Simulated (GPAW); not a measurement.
# Ga K edge of GaN (P6_3mc): cell size and cost

How large a supercell does the Ga K edge of GaN (P6_3mc) need, and what does it cost? The absorber has 1 N at 1.94 Å and 3 N at 1.95 Å (tetrahedral, site symmetry 3m).

The runs were made apart and are set side by side; the one with the holes farthest apart serves as the reference. All curves get a further Gaussian of 1.5 eV full width, so that line shapes and meshes matter less.

The database entry behind the starting cell differs from later determinations by our own check (about 0.3 % short, ideal inner coordinate), so it need not match the best structure at ambient conditions.

## Step 1: Cost and result by level

| run | hole distance (Å) | k mesh | core time | raw zero (eV) | zero less the added terms (eV) | r.m.s. from the reference after the best shift (%) |
| --- | --- | --- | --- | --- | --- | --- |
| GPAW LDA, 12 atoms | 5.5 | 5×5×5 | 7.9 min | 10380.8 | - | 3 |
| GPAW LDA, 32 atoms | 7.6 | 3×3×3 | 29 min | 10381.1 | - | - |

Times are from shared hosts.

| E (eV) | GPAW LDA, 12 atoms | GPAW LDA, 32 atoms |
| --- | --- | --- |
| -2.00 | 0.00 | 0.00 |
| -1.25 | 0.00 | 0.00 |
| -0.50 | 0.01 | 0.01 |
| 0.25 | 0.03 | 0.05 |
| 1.00 | 0.14 | 0.22 |
| 1.75 | 0.38 | 0.58 |
| 2.50 | 0.75 | 1.01 |
| 3.25 | 1.07 | 1.21 |
| 4.00 | 1.19 | 1.19 |
| 4.75 | 1.21 | 1.22 |
| 5.50 | 1.30 | 1.38 |
| 6.25 | 1.49 | 1.61 |
| 7.00 | 1.75 | 1.80 |
| 7.75 | 1.93 | 1.81 |
| 8.50 | 1.82 | 1.58 |
| 9.25 | 1.49 | 1.28 |
| 10.00 | 1.20 | 1.09 |
| 10.75 | 1.06 | 1.00 |
| 11.50 | 0.97 | 0.90 |
| 12.25 | 0.84 | 0.76 |
| 13.00 | 0.70 | 0.64 |
| 13.75 | 0.60 | 0.58 |
| 14.50 | 0.59 | 0.60 |
| 15.25 | 0.65 | 0.67 |
| 16.00 | 0.75 | 0.76 |
| 16.75 | 0.85 | 0.85 |
| 17.50 | 0.94 | 0.94 |
| 18.25 | 0.99 | 0.99 |
| 19.00 | 1.00 | 1.00 |
| 19.75 | 0.97 | 0.96 |
| 20.50 | 0.92 | 0.90 |
| 21.25 | 0.87 | 0.85 |
| 22.00 | 0.82 | 0.80 |
| 22.75 | 0.78 | 0.76 |
| 23.50 | 0.75 | 0.74 |
| 24.25 | 0.75 | 0.74 |
| 25.00 | 0.76 | 0.76 |
| 25.75 | 0.78 | 0.77 |
| 26.50 | 0.80 | 0.77 |
| 27.25 | 0.80 | 0.76 |

## Step 2: Reading

The smallest cell differs from the reference by 3 % r.m.s. after a shift of 0.4 eV at 0.27 of its cost, so it already gives the shape. Its highest intensity below 24 eV lies at 7.8 eV against 7.4 eV. Whether the reference itself is converged wasn't tested.

The script folds with a Gaussian, whereas the core hole's own line is a Lorentzian, so the onset is too steep and the first peak too high. Lifetime broadening is put in by hand, and intensities beyond about 20 eV depend on it. Meshes are coarse enough for small ripples in GaN (P6_3mc). Some cells keep the holes under 6.5 Å apart, so shapes are probably not fully converged. The structures are entries of the Crystallography Open Database, used as given.

Measured cost of this study's runs, whether or not they are used above (GPAW, LDA, GaN, cutoff 500 eV), all on 4 MPI ranks of Arm Neoverse V1, shared host:

| run | atoms | k-mesh | spectrum's k-mesh | empty bands | core hole | runs | wall time |
| --- | --- | --- | --- | --- | --- | --- | --- |
| SCF | 4 | 9×9×5 | – | – | – | 2 | 14 s each |
| SCF | 32 | 3×3×3 | – | – | – | 1 | 96 s |
| core-level spectrum | 32 | 3×3×3 | 3×3×3 | 217 | FCH | 1 | 7.2 min |
| SCF | 12 | 4×4×4 | – | – | – | 1 | 27 s |
| core-level spectrum | 12 | 4×4×4 | 5×5×5 | 84 | FCH | 1 | 2 min |

[Hosts, paths, dates, database ids (printed as entryN), source tags and the programs' standing remarks are cut or masked in the printed files.]
